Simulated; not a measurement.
# V_O (site 2) in NbInO4 (P2/c), charge +1, part 2 of 2

Aim: the structure, spin and electronic states of V_O (site 2) in NbInO4 (P2/c) with charge +1. The model is a cell of 24 host atoms with 1 O taken out.

Plane-wave PAW DFT, PBEsol; relaxation and single points of a defect supercell at fixed charge in a uniform background.

So far: Starting point; Geometry, PBEsol.

### 3. Levels and charges at this geometry

Level of this step: plane-wave PAW DFT, PBEsol; single point of a charged defect supercell on the structure relaxed with PBEsol; PAW set soft_1.

Defect states can disperse in a cell of this size, so the energy is taken again at a 2×2×2 shifted mesh, on the relaxed structure. This run also reports how far each state near the gap is spread, and the spin density at the nuclei.

The sampling is now a 2×2×2 shifted mesh.

Contents of qp1_M1.point/input.yaml:

```yaml
crystal:
  checkpoint: "../qp1_M1.relax.run"
  host: checkpoint
total_charge: 1
basis:
  ecutwfc: 420
  xc_grid: 2
hamiltonian:
  xc: pbesol
  pseudopotentials: { kind: paw, paw: { folder: soft_1 }, xc_functional: pbe }
kpoints:
  mp_grid: { grid: [2, 2, 2], shift: [0.5, 0.5, 0.5] }
magnetization:
  spin_polarized: true
  initial_magnetization: 1
  spin_locking: { lock_magnetization: hard }
scf:
  occupations: { method: fermi_dirac, width: 0.01 }
  max_iter: 100
output:
  forces: true
  eigenvalues: true
  charged_corrections:
    epsilon: [[5.36, 0.0, 0.09], [0.0, 5.11, 0.0], [0.09, 0.0, 5.57]]
    static_epsilon: [[21.05, 0.0, 3.55], [0.0, 17.26, 0.0], [3.55, 0.0, 24.45]]
    defect_position: [0.130272, 0.770561, 0.48899]
  eigenstates: { localisation: true }
  populations: true
  efg: {}
checkpoint:
  read: "../qp1_M1.relax.run"
  write: "../qp1_M1.point.run"
  compress: false
  write_wavefunctions: false
  write_every: 100000
```

Command:

```sh
$ dft run input.yaml --threads 4 --pin off --max-ram 15073MiB --backend cpu --events-out ev --progress --plain --runs-dir out
```

Numbers of over 12 decimals in the logs are rounded to 6 here.

The program printed:

```text
[...]
crystal.checkpoint: the structure is that of <dir>, a `relax` run, at its step 11: its result, under pbesol at a charge of 1 e; 23 atoms read, 0 with a starting moment; crystal.structure_sha256 for this input is
Nb, In: output.efg is read without spin–orbit coupling, which moves field gradients at and beside such atoms by some per cent and up to a factor of two; PAW files take it under magnetization.noncollinear and magnetization.spin_orbit
[...]
Crystal: 23 atoms, lattice volume = 289.109 Å³
Basis set: ecut = 420 eV, 5665 PW (Γ), exchange–correlation on 108×96×108 points (8 copies of the dense FFT grid, shifted against one another)
Bands: 120, of which v1, the nominal top of the filled ones, is band 97 counted from 1 (96 counted from 0)
Symmetry: 1 space group operations
[...]
k-points: 4 of 8 (time reversal used)
[...]
Starting moments: Σ|m| = 1 μB on 23 of 23 sites; this step starts from the density that it was given
[...]
SCF iter  10: F=-48519.227409 eV  HF=-48519.227409 eV  |F-HF|=4.51e-10  |Δ(HF+E_count)|=  1.46e-11  Δρ=4.92e-7 (↑4.44e-7 ↓4.92e-7)  dr2=2.61e-9  dr2_m=1.12e-10  M=1.000 μB ∫|m|=1.028 μB  ethr=1.35e-11  ⟨swp⟩=3.0  Hψ=2069  notcnv=0
SCF 1 converged in 10 iterations: F = -48519.227409 eV  dr2 = 2.61e-9
[...]
SCF converged after 10 iterations
Stability checked in part: among states of this total moment the steps that led to this state did not find it unstable. No probe was made; neither looks for a lower state of another moment (fixed_total_moment; see scf.lower_state_search)
Magnetization: 1.0000 μB (97.0000 up, 96.0000 down)
Absolute magnetization: 1.0332 μB (∫|ρ↑−ρ↓|, with the PAW one-centre terms)
[...]
Per-site moments (μB) at R_I (Å): [(0.017867, 0.763472), (0.020026, 0.773499), (0.00968385, 0.766837), [... 20 left out ...]
Free energy (F): -48519.227409 eV
[...]
Internal energy: -48519.227409 eV  (E = F + TS)
E sigma→0 (E₀):  -48519.227409 eV
Fermi energy:    10.864380 (↑ 11.327380, ↓ 9.703260) eV
[...]
--- Forces (eV/Å), atoms counted from 1 ---
  atom   1  Nb     0.56204638     0.29271000     0.22596865
  atom   2  Nb    -0.11016371     0.47669819     0.08912363
  [... 3 atoms left out ...]
  atom   6  In    -0.03444342     0.00226240    -0.00317909
  atom   7  In     0.03015431     0.18720949     0.00101120
  [... 1 atom left out ...]
  atom   9  O     -0.02030070    -0.01593133    -0.02203110
  atom  10  O      0.00195715    -0.08901818     0.00933016
  [... 1 atom left out ...]
  atom  12  O     -0.04321310    -0.02937446     0.18921422
  [... 1 atom left out ...]
  atom  14  O      0.04627679     0.03995923     0.05976841
  [... 1 atom left out ...]
  atom  16  O     -0.31687309    -0.27670815    -0.20081488
  [... 2 atoms left out ...]
  atom  19  O     -0.25627617    -0.21094143    -0.07166456
  [... 2 atoms left out ...]
  atom  22  O     -0.00887348     0.21057273    -0.13624818
  [... 1 atom left out ...]
  max |Σ_I F_I| component: 3.13e-5 eV/Å
--- PAW observables at the nuclei: V_zz in 10²¹ V/m², potentials from the cell's mean, atoms counted from 1 ---
  atom   1  Nb V_zz =   +23.893129   η = 0.2383   by run symmetry: allowed
            electrostatic potential = -6135.346520 V   contact ρ = 561198.245899 e/Å³   contact ρ_s (e/Å³): all electrons +0.587023, valence +0.609743
  [... 8 lines on atoms farther from the defect left out ...]
  atom   6  In V_zz =   +11.429698   η = 0.2360   by run symmetry: allowed
[...]
atom   7  In V_zz =    +7.202722   η = 0.8326   by run symmetry: allowed
[...]
atom   9  O  V_zz =    +4.198595   η = 0.8307   by run symmetry: allowed
[...]
atom  10  O  V_zz =    -3.967967   η = 0.7547   by run symmetry: allowed
[...]
atom  12  O  V_zz =    -3.965135   η = 0.2658   by run symmetry: allowed
[...]
atom  14  O  V_zz =    -3.697687   η = 0.5634   by run symmetry: allowed
[...]
atom  16  O  V_zz =    -5.626801   η = 0.7172   by run symmetry: allowed
[...]
atom  19  O  V_zz =    +3.518203   η = 0.7443   by run symmetry: allowed
[...]
atom  22  O  V_zz =    +4.241373   η = 0.4870   by run symmetry: allowed
[...]
F Makov-Payne    = n/a  (the rows are of the electrons' constant alone; dft place-levels tells what screens the charge)
[...]
--- Band table (eV; the first three rows and the last of 8) ---
[...]
[... further k-points left out ...]
--- Löwdin populations: 23 sites ---
  site symbol       q [e]    m [muB]
     0     Nb     11.4431     0.0975
     1     Nb     11.3876     0.0447
  [... 3 atoms left out ...]
     5     In     11.9450     0.1600
     6     In     12.0564     0.3201
  [... 1 atom left out ...]
     8      O      6.5768     0.0350
     9      O      6.5928     0.0195
  [... 1 atom left out ...]
    11      O      6.5807     0.0719
  [... 1 atom left out ...]
    13      O      6.5855     0.0108
  [... 1 atom left out ...]
    15      O      6.6270     0.0078
  [... 2 atoms left out ...]
    18      O      6.5985    -0.0012
  [... 2 atoms left out ...]
    21      O      6.6286     0.0244
  [... 1 atom left out ...]
  spilling = 0.004405 (of n_electrons = 193.000000)
```

Wall time 21 s (4 threads of Arm Neoverse V1, shared host); peak memory 1.1 GiB.

Under PBEsol at a 2×2×2 shifted mesh the largest force component on this structure is 0.56 eV/Å, so it isn't at rest in these settings.

States next to the filling edge at the first k-point, on the run's own zero (eigenstates.tsv). The participation number counts the atoms that a state is spread over, of 23; bands count from 0.

| spin | band | energy (eV) | occupation | participation | largest share on | share |
| --- | --- | --- | --- | --- | --- | --- |
| down | 90 | 7.907 | 1.00 | 11.9 | O22 | 0.16 |
| down | 91 | 8.007 | 1.00 | 14.1 | O21 | 0.11 |
| down | 92 | 8.101 | 1.00 | 13.0 | O22 | 0.15 |
| down | 93 | 8.173 | 1.00 | 12.5 | O21 | 0.14 |
| down | 94 | 8.228 | 1.00 | 12.3 | O17 | 0.17 |
| down | 95 | 8.320 | 1.00 | 9.5 | O18 | 0.21 |
| down | 96 | 11.098 | 0.00 | 10.0 | In7 | 0.24 |
| down | 97 | 12.065 | 0.00 | 9.8 | Nb1 | 0.23 |
| down | 98 | 12.246 | 0.00 | 6.4 | Nb1 | 0.34 |
| down | 99 | 12.399 | 0.00 | 8.8 | Nb3 | 0.23 |
| down | 100 | 12.570 | 0.00 | 9.9 | Nb4 | 0.20 |
| up | 91 | 7.986 | 1.00 | 13.9 | O21 | 0.11 |
| up | 92 | 8.069 | 1.00 | 13.2 | O22 | 0.14 |
| up | 93 | 8.144 | 1.00 | 12.0 | O21 | 0.16 |
| up | 94 | 8.195 | 1.00 | 12.6 | O17 | 0.17 |
| up | 95 | 8.297 | 1.00 | 9.4 | O18 | 0.20 |
| up | 96 | 10.488 | 1.00 | 9.6 | In7 | 0.24 |
| up | 97 | 11.976 | 0.00 | 9.3 | Nb1 | 0.25 |
| up | 98 | 12.207 | 0.00 | 7.0 | Nb1 | 0.32 |
| up | 99 | 12.352 | 0.00 | 8.6 | Nb3 | 0.22 |
| up | 100 | 12.490 | 0.00 | 11.5 | Nb4 | 0.18 |
| up | 101 | 12.597 | 0.00 | 7.2 | Nb3 | 0.32 |

Under PBEsol at the first k-point of a 2×2×2 shifted mesh, the highest filled state is spin up, spread over 10 of 23 atoms, and the lowest empty one, 0.61 eV above it, is spin down, spread over 10 of 23 atoms.

Valence electrons by atom (Löwdin), nearest atoms first, with the excess over far atoms of the same element, which can also hold differences between inequivalent host sites (the log counts sites from 0):

| atom | distance from the centre (Å) | electrons | excess |
| --- | --- | --- | --- |
| In7 | 2.06 | 12.056 | 0.219 |
| In6 | 2.16 | 11.945 | 0.108 |
| Nb1 | 2.23 | 11.443 | 0.051 |
| O22 | 2.69 | 6.629 | 0.039 |
| O14 | 2.82 | 6.585 | -0.004 |
| O10 | 2.83 | 6.593 | 0.003 |
| O16 | 2.84 | 6.627 | 0.037 |
| O19 | 2.88 | 6.599 | 0.009 |

The largest moments in the atoms' spheres: O12 0.07, In7 0.06, O9 0.03, O17 0.03, O18 0.03, O22 0.02 μB.

Isotropic hyperfine couplings from the contact spin densities (Fermi contact term with core polarisation, no dipolar part), the largest:

| atom | isotope | distance from the centre (Å) | contact spin density (e/Å³) | A (MHz) |
| --- | --- | --- | --- | --- |
| In7 | 115In | 2.06 | 25.3 | 3688.9 |
| In6 | 115In | 2.16 | 8.09 | 1181.8 |
| Nb1 | 93Nb | 2.23 | 0.587 | 95.5 |
| O12 | 17O | 2.91 | 0.883 | -79.3 |
| Nb4 | 93Nb | 3.96 | 0.390 | 63.5 |
| In5 | 115In | 4.19 | 0.401 | 58.5 |
| O9 | 17O | 2.89 | 0.451 | -40.5 |
| O18 | 17O | 3.17 | 0.441 | -39.6 |
| O23 | 17O | 3.02 | 0.280 | -25.1 |
| O17 | 17O | 3.30 | 0.275 | -24.7 |

### 4. Single point

The energy is taken again at a 2×2×2 shifted mesh, on the same structure.

qp1_M1.s4/input.yaml, as its differences from qp1_M1.point/input.yaml of step 3:

```diff
@@ -19,2 +19,3 @@
   max_iter: 100
+  eigensolver: { kind: davidson }
 output:
@@ -26,8 +27,4 @@
     defect_position: [0.130272, 0.770561, 0.48899]
-  eigenstates: { localisation: true }
-  populations: true
-  efg: {}
 checkpoint:
-  read: "../qp1_M1.relax.run"
-  write: "../qp1_M1.point.run"
+  write: "../qp1_M1.s4.run"
   compress: false
```

The program printed:

```text
[...]
Crystal: 23 atoms, lattice volume = 289.109 Å³
Basis set: ecut = 420 eV, 5665 PW (Γ), exchange–correlation on 108×96×108 points (8 copies of the dense FFT grid, shifted against one another)
Bands: 120, of which v1, the nominal top of the filled ones, is band 97 counted from 1 (96 counted from 0)
Symmetry: 1 space group operations
[...]
k-points: 4 of 8 (time reversal used)
[...]
Starting moments: Σ|m| = 1 μB on 23 of 23 sites
[...]
SCF iter  12: F=-48519.227409 eV  HF=-48519.227409 eV  |F-HF|=1.40e-8  |Δ(HF+E_count)|=   2.68e-8  Δρ=1.48e-6 (↑1.47e-6 ↓1.48e-6)  dr2=2.02e-8  dr2_m=6.62e-12  M=1.000 μB ∫|m|=1.028 μB  ethr=3.51e-11  ⟨swp⟩=4.0  Hψ=2269  notcnv=0
SCF 1 converged in 12 iterations: F = -48519.227409 eV  dr2 = 2.02e-8
[...]
--- Forces (eV/Å), atoms counted from 1 ---
  atom   1  Nb     0.56203665     0.29269551     0.22594697
  atom   2  Nb    -0.11017155     0.47669596     0.08911090
  [... 3 atoms left out ...]
  atom   6  In    -0.03444206     0.00228057    -0.00321028
  atom   7  In     0.03014745     0.18721819     0.00101792
  [... 1 atom left out ...]
  atom   9  O     -0.02028506    -0.01591844    -0.02202123
  atom  10  O      0.00197816    -0.08900917     0.00933759
  [... 1 atom left out ...]
  atom  12  O     -0.04320552    -0.02937471     0.18922126
  [... 1 atom left out ...]
  atom  14  O      0.04626334     0.03994882     0.05976012
  [... 1 atom left out ...]
  atom  16  O     -0.31687331    -0.27670654    -0.20080943
  [... 2 atoms left out ...]
  atom  19  O     -0.25625934    -0.21093647    -0.07167197
  [... 2 atoms left out ...]
  atom  22  O     -0.00888046     0.21057287    -0.13623743
  [... 1 atom left out ...]
  max |Σ_I F_I| component: 4.63e-5 eV/Å
[...]
--- Band table (eV; the first three rows and the last of 8) ---
[...]
[... further k-points left out ...]
[key lines of the parts left out:]
SCF converged after 12 iterations
Magnetization: 1.0000 μB (97.0000 up, 96.0000 down)
Free energy (F): -48519.227409 eV
Fermi energy:    10.864375 (↑ 11.327373, ↓ 9.703262) eV
```

Run time: 28 s. Hardware: 4 threads; peak memory 1.1 GiB; 1.8 min of CPU time.

Under PBEsol at a 2×2×2 shifted mesh the largest force component on this structure is 0.56 eV/Å, so it isn't at rest in these settings. Filled and empty levels lie 0.20 eV apart.

The largest moments in the atoms' spheres: O12 0.07, In7 0.06, O9 0.03, O17 0.03, O18 0.03, O22 0.02 μB.

### 5. Single point

The energy is taken again at a 2×2×2 shifted mesh, on the same structure.

qp1_M1.s5/input.yaml, as its differences from qp1_M1.s4/input.yaml of step 4:

```diff
@@ -19,3 +19,3 @@
   max_iter: 100
-  eigensolver: { kind: davidson }
+  mixing: { algorithm: broyden }
 output:
@@ -28,3 +28,3 @@
 checkpoint:
-  write: "../qp1_M1.s4.run"
+  write: "../qp1_M1.s5.run"
   compress: false
```

The program printed:

```text
[...]
Warning: This run holds its total moment fixed (magnetization.spin_locking.lock_magnetization: hard) and mixes its density by anderson or broyden (scf.mixing.algorithm, typed or taken by auto). [...]
[...]
Crystal: 23 atoms, lattice volume = 289.109 Å³
Basis set: ecut = 420 eV, 5665 PW (Γ), exchange–correlation on 108×96×108 points (8 copies of the dense FFT grid, shifted against one another)
Bands: 120, of which v1, the nominal top of the filled ones, is band 97 counted from 1 (96 counted from 0)
Symmetry: 1 space group operations
[...]
k-points: 4 of 8 (time reversal used)
[...]
Starting moments: Σ|m| = 1 μB on 23 of 23 sites
[...]
--- Forces (eV/Å), atoms counted from 1 ---
  atom   1  Nb     0.56205065     0.29269225     0.22596754
  atom   2  Nb    -0.11015857     0.47668569     0.08912439
  [... 3 atoms left out ...]
  atom   6  In    -0.03444274     0.00224244    -0.00319473
  atom   7  In     0.03015673     0.18724019     0.00102346
  [... 1 atom left out ...]
  atom   9  O     -0.02031612    -0.01593691    -0.02204290
  atom  10  O      0.00193049    -0.08903584     0.00930743
  [... 1 atom left out ...]
  atom  12  O     -0.04317805    -0.02939231     0.18924090
  [... 1 atom left out ...]
  atom  14  O      0.04629387     0.03996613     0.05977440
  [... 1 atom left out ...]
  atom  16  O     -0.31686312    -0.27671043    -0.20081842
  [... 2 atoms left out ...]
  atom  19  O     -0.25627341    -0.21094196    -0.07165555
  [... 2 atoms left out ...]
  atom  22  O     -0.00887784     0.21057609    -0.13623049
  [... 1 atom left out ...]
  max |Σ_I F_I| component: 2.17e-5 eV/Å
[...]
--- Band table (eV; the first three rows and the last of 8) ---
[...]
[... further k-points left out ...]
[key lines of the parts left out:]
SCF converged after 16 iterations
Magnetization: 1.0000 μB (97.0000 up, 96.0000 down)
Free energy (F): -48519.227409 eV
Fermi energy:    10.864385 (↑ 11.327377, ↓ 9.703270) eV
```

Elapsed: 26 s, on 4 threads; peak memory 1.1 GiB.

Under PBEsol at a 2×2×2 shifted mesh the largest force component on this structure is 0.56 eV/Å, so it isn't at rest in these settings. Filled and empty levels lie 0.20 eV apart.

The largest moments in the atoms' spheres: O12 0.06, In7 0.06, O9 0.03, O17 0.03, O18 0.03, O22 0.02 μB.

### 6. A series in threads

qp1_M1.s0/input.yaml, as its differences from qp1_M1.s5/input.yaml of step 5:

```diff
@@ -19,3 +19,2 @@
   max_iter: 100
-  mixing: { algorithm: broyden }
 output:
@@ -28,3 +27,3 @@
 checkpoint:
-  write: "../qp1_M1.s5.run"
+  write: "../qp1_M1.s0.run"
   compress: false
```

Single points on the same structure, on Arm Neoverse V1, shared host:

| setting | threads | energy less the last (eV) | largest force (eV/Å) | SCF cycles | time | peak memory (GiB) |
| --- | --- | --- | --- | --- | --- | --- |
| 1 | 1 | 0.0000 | 0.562 | 12 | 79 s | 0.79 |
| 2 | 2 | 0.0000 | 0.562 | 12 | 40 s | 0.81 |
| 4 | 4 | 0.0000 | 0.562 | 12 | 21 s | 1.0 |
| 8 | 4 | 0.0000 | 0.562 | 12 | 21 s | 1.0 |

From the caveats of place-levels on the PBEsol run of this state at a 2×2×2 shifted mesh, each cut to its opening words:

- charge +1 (1 μB): it parts from the run at its places by a charge that spreads by about 1.2 Å along one vector (1.1 Å or more is wide), by its potential at epsilon [[5.36, 0, [...]
- charge +1 (1 μB): its alignment with the host at atomic sites is doubtful: the cell is too small to show whether the defect's potential has decayed: take a larger one
- charge +1 (1 μB): the host's ions (past the first shell or, of a walk that freed a part, those that it held) aren't shown at rest: they stand up to 0.135 Å off their sites, 1.35 [...]

### 7. Results

```json
{"charge": "+1", "total moment": "1.00 μB, locked in the input", "energy gained in the first finished relaxation of this state as set up": "0.96 eV, from the randomly displaced start", "largest displacement from the ideal sites": "0.34 Å", "atoms nearest to the centre": "In 2.06, In 2.16, Nb 2.23, O 2.69, O 2.82, O 2.83, O 2.84, O 2.88 Å", "highest filled state at the first k-point": "spin up, spread over 10 of 23 atoms", "lowest empty state at the first k-point": "0.61 eV above it, spin down, spread over 10 of 23 atoms"}
```

In words: At charge +1 the cell relaxes by 0.96 eV from its start (a figure that depends in part on that start) in its first finished relaxation; after the last one (PBEsol) atoms stand up to 0.34 Å from the ideal sites; at the first k-point the highest filled state is spread over 10 of 23 atoms and the lowest empty one lies 0.61 eV above it. place-levels (PBEsol) holds charge +1 at 1 μB, and puts (+1/0) at 1.91 eV above the valence top, with a gap of 3.14 eV. The energy fell by 0.965 eV from the randomly displaced start; against the sites as typed, Nb1 ends farthest off, by 0.34 Å, once the mean shift is taken out. Under PBEsol at a 2×2×2 shifted mesh the largest force component on this structure is 0.56 eV/Å, so it isn't at rest in these settings. Against a neutral run at the same places, place-levels reads the difference in charge as wide (1.25 Å where it is widest against the cell, wide from 1.05 Å); the carrier so read can be that of either run. Under PBEsol the spin or a carrier reads as spread out; as far as it is, those hyperfine couplings shrink as the cell grows and aren't those of a centre alone. Keep in mind: the images are only 7.0 Å apart; PBEsol makes the gap too small and tends to spread out bound carriers; spin–orbit coupling, which can matter with heavy atoms, is left out; force components of up to 0.56 eV/Å remain in a run at the final settings.

[Logs are printed without paths, hosts, clocks, repeated set-up lines and the standing remarks that a program may print on its own settings, such as how far it seeks lower states.]

[Hosts, paths, dates, database ids (printed as entryN), source tags and the programs' standing remarks are cut or masked in the printed files.]

[A defect's name tells the site on which it was built; relaxed atoms can leave that site.]

[For some hosts the program warned that the k-mesh of the response run may be too coarse for force constants and the static dielectric constant; such warnings are not shown here.]
